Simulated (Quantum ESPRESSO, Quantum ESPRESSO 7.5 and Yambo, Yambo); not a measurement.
# A GW chain in Yambo: Te2Mo (2H monolayer)

Wanted: ground state, empty states, screening and self-energy for Te2Mo (2H monolayer).

Main program and level: Quantum ESPRESSO 7.5 and Yambo 5.3.0; PBE and many-body steps on it, plane waves.

**What was measured.**

- Gap 1.352 ± 0.003 eV: free-particle direct gap at K; magneto-absorption of Rydberg excitons; 4 K; monolayer (exfoliated monolayer encapsulated in hBN; kappa assumed 4.4) (“Revealing exciton masses and dielectric properties of monolayer semiconductors with high magnetic fields”, 2019, pmc:6744484).

- Gap 1.175 eV: optical gap, A:1s exciton energy at zero field; optical transmission; 4 K; monolayer (exfoliated monolayer encapsulated in hBN) (“Revealing exciton masses and dielectric properties of monolayer semiconductors with high magnetic fields”, 2019, pmc:6744484).

- Gap 1.9 eV: quasiparticle gap from dI/dV spectrum; scanning tunneling spectroscopy; 9 K; monolayer (MBE-grown monolayer on HOPG, 1H domain) on HOPG (“Electronic Janus lattice and kagome-like bands in coloring-triangular MoTe2 monolayers”, 2023, pmc:10562484).

- Gap 1.1 eV: direct optical gap (A exciton) from PL; photoluminescence; 300 K; monolayer (exfoliated monolayer on 90 nm SiO2/Si) on SiO2/Si (“Direct versus indirect band gap emission and exciton-exciton annihilation in atomically thin molybdenum ditelluride (MoTe2)”, 2016, arxiv:1602.03071).

### 1. The starting structure

The cell holds 3 atoms: 1 Mo and 2 Te. Its edges and angles: a = 3.560 Å, b = 3.560 Å, c = 17.000 Å, α = 90.0°, β = 90.0°, γ = 120.0°. Vacuum lies along c.

The structure was relaxed with PBE. The runs that relaxed it are not among those shown. Spin-orbit coupling is left out unless a step names it.

### 2. Ground state

This step: Quantum ESPRESSO 7.5; DFT, PBE, plane waves, norm-conserving pseudopotentials.

The ground-state density comes first.

pw.in reads:

```
&control
  calculation = 'scf'
  prefix = 'x'
  outdir = 'o'
  pseudo_dir = 'pseudo'
/
&system
  ibrav = 0
  nat = 3
  ntyp = 2
  ecutwfc = 88.0
  nbnd = 36
  force_symmorphic = .true.
/
&electrons
  conv_thr = 1e-10
  electron_maxstep = 80
  mixing_beta = 0.5
/
ATOMIC_SPECIES
  Mo 95.95 Mo.upf
  Te 127.6 Te.upf
CELL_PARAMETERS angstrom
  3.5604216500 0.0000000000 0.0000000000
  -1.7802108250 3.0834155970 0.0000000000
  0.0000000000 0.0000000000 17.0000000000
ATOMIC_POSITIONS crystal
  Mo 0.3333333333 0.6666666667 0.5000000000
  Te 0.6666666667 0.3333333333 0.6064934710
  Te 0.6666666667 0.3333333333 0.3935065290
K_POINTS automatic
  12 12 1 0 0 0
```

Launch:

```sh
OMP_NUM_THREADS=1 mpirun -n 16 pw.x -nk 8 -in pw.in > pw.out
```

The log of the run:

```text
Program PWSCF v.7.5 starts

     This program is part of the open-source Quantum ESPRESSO suite
     for quantum simulation of materials; please cite
         "P. Giannozzi et al., J. Phys.:Condens. Matter 21 395502 (2009);
         "P. Giannozzi et al., J. Phys.:Condens. Matter 29 465901 (2017);
         "P. Giannozzi et al., J. Chem. Phys. 152 154105 (2020);
     in publications or presentations arising from this work. More details at
     Message from routine setup:
     using ibrav=0 with symmetry is DISCOURAGED, use correct ibrav instead

     bravais-lattice index     =            0
     lattice parameter (alat)  =       6.7282  a.u.
     unit-cell volume          =    1259.4445 (a.u.)^3
     number of atoms/cell      =            3
     number of atomic types    =            2
     number of electrons       =        62.00
     number of Kohn-Sham states=           36
     kinetic-energy cutoff     =      88.0000  Ry
     charge density cutoff     =     352.0000  Ry
     scf convergence threshold =      1.0E-10
     mixing beta               =       0.5000
     number of iterations used =            8  plain     mixing
     Exchange-correlation= PBE
                           (   1   4   3   4   0   0   0)

     celldm(1)=   6.728222  celldm(2)=   0.000000  celldm(3)=   0.000000
     celldm(4)=   0.000000  celldm(5)=   0.000000  celldm(6)=   0.000000

     crystal axes: (cart. coord. in units of alat)
               a(1) = (   1.000000   0.000000   0.000000 )
               a(2) = (  -0.500000   0.866025   0.000000 )
               a(3) = (   0.000000   0.000000   4.774715 )

     reciprocal axes: (cart. coord. in units 2 pi/alat)
               b(1) = (  1.000000  0.577350 -0.000000 )
               b(2) = (  0.000000  1.154701  0.000000 )
               b(3) = (  0.000000 -0.000000  0.209437 )
     Pseudo is Norm-conserving + core correction, Zval = 14.0
     Generated using ONCVPSP code by D. R. Hamann
     Using radial grid of 1640 points,  6 beta functions with:
     Pseudo is Norm-conserving + core correction, Zval = 24.0
     Generated using ONCVPSP code by D. R. Hamann
     Using radial grid of 1294 points,  8 beta functions with:
     Mo               14.00    95.95000     Mo( 1.00)
     Te               24.00   127.60000     Te( 1.00)

     12 Sym. Ops. (no inversion) found

   Cartesian axes

     site n.     atom                  positions (alat units)
         1        Mo     tau(   1) = (  -0.0000000   0.5773503   2.3873577  )
         2        Te     tau(   2) = (   0.5000000   0.2886751   2.8958337  )
         3        Te     tau(   3) = (   0.5000000   0.2886751   1.8788817  )

     number of k points=    19
                       cart. coord. in units 2pi/alat
        k(    1) = (   0.0000000   0.0000000   0.0000000), wk =   0.0138889
        k(    2) = (   0.0000000   0.0962250   0.0000000), wk =   0.0833333
        k(    3) = (   0.0000000   0.1924501   0.0000000), wk =   0.0833333
        k(    4) = (   0.0000000   0.2886751   0.0000000), wk =   0.0833333
        k(    5) = (   0.0000000   0.3849002   0.0000000), wk =   0.0833333
        k(    6) = (   0.0000000   0.4811252   0.0000000), wk =   0.0833333
        k(    7) = (   0.0000000  -0.5773503   0.0000000), wk =   0.0416667
        k(    8) = (   0.0833333   0.1443376   0.0000000), wk =   0.0833333
        k(    9) = (   0.0833333   0.2405626   0.0000000), wk =   0.1666667
        k(   10) = (   0.0833333   0.3367877   0.0000000), wk =   0.1666667
     [... 7 further rows ...]
        k(   18) = (   0.2500000   0.5292377   0.0000000), wk =   0.1666667
        k(   19) = (   0.3333333   0.5773503   0.0000000), wk =   0.0277778

     Dense  grid:   140345 G-vectors     FFT dimensions: (  45,  45, 192)

     Initial potential from superposition of free atoms

     starting charge      61.9982, renormalised to      62.0000
     Starting wfcs are   36 randomized atomic wfcs

     per-process dynamical memory:    65.8 Mb

     Self-consistent Calculation

     iteration #  1     ecut=    88.00 Ry     beta= 0.50

     Threshold (ethr) on eigenvalues was too large:
     Diagonalizing with lowered threshold

     total energy              =   -1262.54549883 Ry
     estimated scf accuracy    <       0.18687264 Ry

     iteration #  2     ecut=    88.00 Ry     beta= 0.50

     total energy              =   -1262.50548022 Ry
     estimated scf accuracy    <       0.53344211 Ry

     iteration #  3     ecut=    88.00 Ry     beta= 0.50

     total energy              =   -1262.59094016 Ry
     estimated scf accuracy    <       0.13043542 Ry

     iteration #  4     ecut=    88.00 Ry     beta= 0.50

     total energy              =   -1262.60238280 Ry
     estimated scf accuracy    <       0.00224978 Ry

     iteration #  5     ecut=    88.00 Ry     beta= 0.50

     total energy              =   -1262.60282270 Ry
     estimated scf accuracy    <       0.00058118 Ry

     iteration #  6     ecut=    88.00 Ry     beta= 0.50

     total energy              =   -1262.60283565 Ry
     estimated scf accuracy    <       0.00005556 Ry

     iteration #  7     ecut=    88.00 Ry     beta= 0.50

     total energy              =   -1262.60285081 Ry
     estimated scf accuracy    <       0.00001096 Ry

     iteration #  8     ecut=    88.00 Ry     beta= 0.50

     total energy              =   -1262.60285062 Ry
     estimated scf accuracy    <       0.00000183 Ry

     iteration #  9     ecut=    88.00 Ry     beta= 0.50

     total energy              =   -1262.60285128 Ry
     estimated scf accuracy    <       0.00000057 Ry

     iteration # 10     ecut=    88.00 Ry     beta= 0.50

     total energy              =   -1262.60285129 Ry
     estimated scf accuracy    <       0.00000009 Ry

     iteration # 11     ecut=    88.00 Ry     beta= 0.50

     total energy              =   -1262.60285132 Ry
     estimated scf accuracy    <          1.4E-09 Ry

     iteration # 12     ecut=    88.00 Ry     beta= 0.50

     total energy              =   -1262.60285132 Ry
     estimated scf accuracy    <          3.7E-10 Ry

     iteration # 13     ecut=    88.00 Ry     beta= 0.50

     End of self-consistent calculation

          k = 0.0000 0.0000 0.0000 ( 17477 PWs)   bands (ev):

  -156.5656-156.5656-106.6138-106.6138-106.6138-106.6138-106.5440-106.5440
   -58.1082 -33.9132 -33.9132 -33.9031 -33.9031 -33.8503 -33.8503 -33.8402
   -33.8402 -33.8281 -33.8198 -32.2483 -32.1233 -32.1233  -9.9051  -8.9848
    -2.2916   0.9034   0.9774   0.9774   1.7380   1.7380   2.1615   5.6279
     5.6279   5.8920   5.8920   6.7213

          k = 0.0000 0.0962 0.0000 ( 17489 PWs)   bands (ev):

  -156.5656-156.5656-106.6139-106.6139-106.6138-106.6138-106.5440-106.5440
   -58.1077 -33.9127 -33.9121 -33.9039 -33.9020 -33.8508 -33.8505 -33.8418
   -33.8404 -33.8276 -33.8192 -32.2442 -32.1316 -32.1249  -9.8124  -8.9201
    -2.1887   0.7195   0.7660   1.0537   1.6133   1.8242   2.1519   5.2433
     5.3552   5.6924   5.7087   6.8881

          k = 0.0000 0.1925 0.0000 ( 17487 PWs)   bands (ev):

  -156.5656-156.5656-106.6139-106.6139-106.6139-106.6139-106.5440-106.5440
   -58.1063 -33.9107 -33.9082 -33.9066 -33.8989 -33.8522 -33.8514 -33.8462
   -33.8406 -33.8260 -33.8175 -32.2332 -32.1541 -32.1290  -9.5434  -8.7328
    -1.9040   0.1988   0.3140   1.2697   1.3069   1.7838   2.0692   4.5420
     4.7506   5.2299   5.8856   7.2040

          k = 0.0000 0.2887 0.0000 ( 17539 PWs)   bands (ev):

     [... further k-points ...]

     highest occupied, lowest unoccupied level (ev):     2.6091    3.6787

!    total energy              =   -1262.60285132 Ry
     estimated scf accuracy    <          1.2E-12 Ry

     The total energy is the sum of the following terms:
     one-electron contribution =   -3694.92968564 Ry
     hartree contribution      =    1809.25372789 Ry
     xc contribution           =    -165.31563219 Ry
     ewald contribution        =     788.38873863 Ry

     convergence has been achieved in  13 iterations

     XML data file, charge density, pseudopotentials, collected wavefunctions

=------------------------------------------------------------------------------=
   JOB DONE.
=------------------------------------------------------------------------------=
```

It took 27 s on 16 MPI ranks of Arm Neoverse V2, shared host; peak memory 1.9 GiB; 7.1 min of CPU time.

This step gave:

| Property | Result |
| --- | --- |
| total energy | -17178.5869 eV |
| gap | 1.070 eV |
| k of the valence top | 0.3333, 0.3333, 0 |
| k of the conduction bottom | 0.3333, 0.3333, 0 |
| least direct gap | 1.070 eV |

The gap is direct, at (0.333, 0.333, 0.000).

### 3. Bands along the symmetry lines

Levels along a band path, at the cheap level, show where the edges lie and whether the meshes to come will hold them.

pw.in reads:

```
&control
  calculation = 'bands'
  prefix = 'x'
  outdir = 'o'
  pseudo_dir = 'pseudo'
/
&system
  ibrav = 0
  nat = 3
  ntyp = 2
  ecutwfc = 88.0
  nbnd = 37
  force_symmorphic = .true.
/
&electrons
  conv_thr = 1e-9
  electron_maxstep = 80
  diago_full_acc = .true.
  diago_thr_init = 5e-6
/
ATOMIC_SPECIES
  Mo 95.95 Mo.upf
  Te 127.6 Te.upf
CELL_PARAMETERS angstrom
  3.5604216500 0.0000000000 0.0000000000
  -1.7802108250 3.0834155970 0.0000000000
  0.0000000000 0.0000000000 17.0000000000
ATOMIC_POSITIONS crystal
  Mo 0.3333333333 0.6666666667 0.5000000000
  Te 0.6666666667 0.3333333333 0.6064934710
  Te 0.6666666667 0.3333333333 0.3935065290
K_POINTS crystal
  25
  0.00000000 0.00000000 0.00000000 1
  0.06250000 0.00000000 0.00000000 1
  0.12500000 0.00000000 0.00000000 1
  0.18750000 0.00000000 0.00000000 1
  0.25000000 0.00000000 0.00000000 1
  0.31250000 0.00000000 0.00000000 1
  0.37500000 0.00000000 0.00000000 1
  0.43750000 0.00000000 0.00000000 1
  0.50000000 0.00000000 0.00000000 1
  0.47916667 0.04166667 0.00000000 1
  0.45833333 0.08333333 0.00000000 1
  0.43750000 0.12500000 0.00000000 1
  0.41666666 0.16666666 0.00000000 1
  0.39583333 0.20833333 0.00000000 1
  0.37500000 0.25000000 0.00000000 1
  0.35416666 0.29166666 0.00000000 1
  0.33333333 0.33333333 0.00000000 1
  0.29166666 0.29166666 0.00000000 1
  0.25000000 0.25000000 0.00000000 1
  0.20833333 0.20833333 0.00000000 1
  0.16666666 0.16666666 0.00000000 1
  0.12500000 0.12500000 0.00000000 1
  0.08333333 0.08333333 0.00000000 1
  0.04166667 0.04166667 0.00000000 1
  0.00000000 0.00000000 0.00000000 1
```

Launch:

```sh
OMP_NUM_THREADS=1 mpirun -n 16 pw.x -nk 16 -in pw.in > pw.out
```

The log of the run:

```text
[banner, memory and clock lines left out]
Program PWSCF v.7.5 starts

     Atomic positions and unit cell read from directory:
     o/x.save/

     Message from routine setup:
     using ibrav=0 with symmetry is DISCOURAGED, use correct ibrav instead

     G-vector sticks info

     bravais-lattice index     =            0
     lattice parameter (alat)  =       6.7282  a.u.
     unit-cell volume          =    1259.4445 (a.u.)^3
     number of atoms/cell      =            3
     number of atomic types    =            2
     number of electrons       =        62.00
     number of Kohn-Sham states=           37
     kinetic-energy cutoff     =      88.0000  Ry
     charge density cutoff     =     352.0000  Ry
     Exchange-correlation= PBE
                           (   1   4   3   4   0   0   0)

     celldm(1)=   6.728222  celldm(2)=   0.000000  celldm(3)=   0.000000
     celldm(4)=   0.000000  celldm(5)=   0.000000  celldm(6)=   0.000000

     crystal axes: (cart. coord. in units of alat)
               a(1) = (   1.000000   0.000000   0.000000 )
               a(2) = (  -0.500000   0.866025   0.000000 )
               a(3) = (   0.000000   0.000000   4.774715 )

     reciprocal axes: (cart. coord. in units 2 pi/alat)
               b(1) = (  1.000000  0.577350 -0.000000 )
               b(2) = (  0.000000  1.154701  0.000000 )
               b(3) = (  0.000000 -0.000000  0.209437 )
     Pseudo is Norm-conserving + core correction, Zval = 14.0
     Generated using ONCVPSP code by D. R. Hamann
     Using radial grid of 1640 points,  6 beta functions with:
     Pseudo is Norm-conserving + core correction, Zval = 24.0
     Generated using ONCVPSP code by D. R. Hamann
     Using radial grid of 1294 points,  8 beta functions with:
     Mo               14.00    95.95000     Mo( 1.00)
     Te               24.00   127.60000     Te( 1.00)

     12 Sym. Ops. (no inversion) found

   Cartesian axes

     site n.     atom                  positions (alat units)
         1        Mo     tau(   1) = (  -0.0000000   0.5773503   2.3873577  )
         2        Te     tau(   2) = (   0.5000000   0.2886751   2.8958337  )
         3        Te     tau(   3) = (   0.5000000   0.2886751   1.8788817  )

     number of k points=    25
                       cart. coord. in units 2pi/alat
        k(    1) = (   0.0000000   0.0000000   0.0000000), wk =   0.0800000
        k(    2) = (   0.0625000   0.0360844   0.0000000), wk =   0.0800000
        k(    3) = (   0.1250000   0.0721688   0.0000000), wk =   0.0800000
[...]
[... 13 further rows ...]
        k(   24) = (   0.0416667   0.0721688   0.0000000), wk =   0.0800000
        k(   25) = (   0.0000000   0.0000000   0.0000000), wk =   0.0800000

     Dense  grid:   140345 G-vectors     FFT dimensions: (  45,  45, 192)

     The potential is recalculated from file :
     o/x.save/charge-density

     Starting wfcs are   36 randomized atomic wfcs +    1 random wfcs

     Band Structure Calculation

     End of band structure calculation

          k = 0.0000 0.0000 0.0000 ( 17477 PWs)   bands (ev):

  -156.5656-156.5656-106.6138-106.6138-106.6138-106.6138-106.5440-106.5440
   -58.1082 -33.9132 -33.9132 -33.9031 -33.9031 -33.8502 -33.8502 -33.8402
   -33.8402 -33.8281 -33.8198 -32.2483 -32.1233 -32.1233  -9.9051  -8.9848
    -2.2916   0.9034   0.9774   0.9774   1.7380   1.7380   2.1615   5.6279
     5.6279   5.8920   5.8920   6.7213   7.2546

          k = 0.0625 0.0361 0.0000 ( 17497 PWs)   bands (ev):

  -156.5656-156.5656-106.6139-106.6138-106.6138-106.6138-106.5440-106.5440
[...]
5.5565   5.6750   5.7761   6.8279   7.3212

          k = 0.1250 0.0722 0.0000 ( 17499 PWs)   bands (ev):

  -156.5656-156.5656-106.6139-106.6139-106.6139-106.6138-106.5440-106.5440
[...]
4.9486   5.4790   5.7926   7.0300   7.5125

[...]
k = 0.0417 0.0722 0.0000 ( 17494 PWs)   bands (ev):

  -156.5656-156.5656-106.6139-106.6139-106.6138-106.6138-106.5440-106.5440
[...]
5.4704   5.6897   5.7330   6.8556   7.3431

          k = 0.0000 0.0000 0.0000 ( 17477 PWs)   bands (ev):

  -156.5656-156.5656-106.6138-106.6138-106.6138-106.6138-106.5440-106.5440
[...]
-33.8402 -33.8281 -33.8198 -32.2483 -32.1233 -32.1233  -9.9051  -8.9848
    -2.2916   0.9034   0.9774   0.9774   1.7380   1.7380   2.1615   5.6279
     5.6279   5.8920   5.8920   6.7213   7.2546

     XML data file, pseudopotentials, collected wavefunctions
```

Elapsed: 5.6 s, on 16 MPI ranks; peak memory 2.5 GiB.

This step gave:

* gap: 1.070 eV
* k of the valence top: 0.3333, 0.3333, 0
* k of the conduction bottom: 0.3333, 0.3333, 0
* least direct gap: 1.070 eV

The gap is 1.070 eV, as in the run before at this level.

The electronic bands at the labelled points (eV, zero at the top of the highest filled band):

| point | band 28 | band 29 | band 30 | band 31 | band 32 | band 33 | band 34 | band 35 |
| --- | --- | --- | --- | --- | --- | --- | --- | --- |
| Γ | -1.63 | -0.87 | -0.87 | -0.45 | 3.02 | 3.02 | 3.28 | 3.28 |
| halfway | -1.66 | -1.15 | -1.02 | -0.76 | 1.49 | 2.12 | 2.19 | 3.44 |
| M | -2.26 | -1.62 | -0.73 | -0.33 | 1.38 | 1.71 | 3.25 | 3.61 |
| halfway | -2.64 | -2.08 | -1.61 | -0.19 | 1.35 | 1.97 | 2.41 | 3.61 |
| K | -2.91 | -2.90 | -1.73 | 0.00 | 1.07 | 1.87 | 2.48 | 3.97 |
| halfway | -2.44 | -1.46 | -0.83 | -0.57 | 1.30 | 1.80 | 1.94 | 3.39 |
| Γ | -1.63 | -0.87 | -0.87 | -0.45 | 3.02 | 3.02 | 3.28 | 3.28 |

(Part 1 of 3 ends here.)

[Paths, hosts, dates, memory and timing lines, banners, echoed tables and standing remarks are left out of the program output.]

[Logs are printed without paths, hosts, clocks, repeated set-up lines and the standing remarks that a program may print on its own settings, such as how far it seeks lower states.]

[Runs of the session that timed out or met a known fault of the program may be left out.]

[Hosts, paths, dates, database ids (printed as entryN), source tags and the programs' standing remarks are cut or masked in the printed files.]
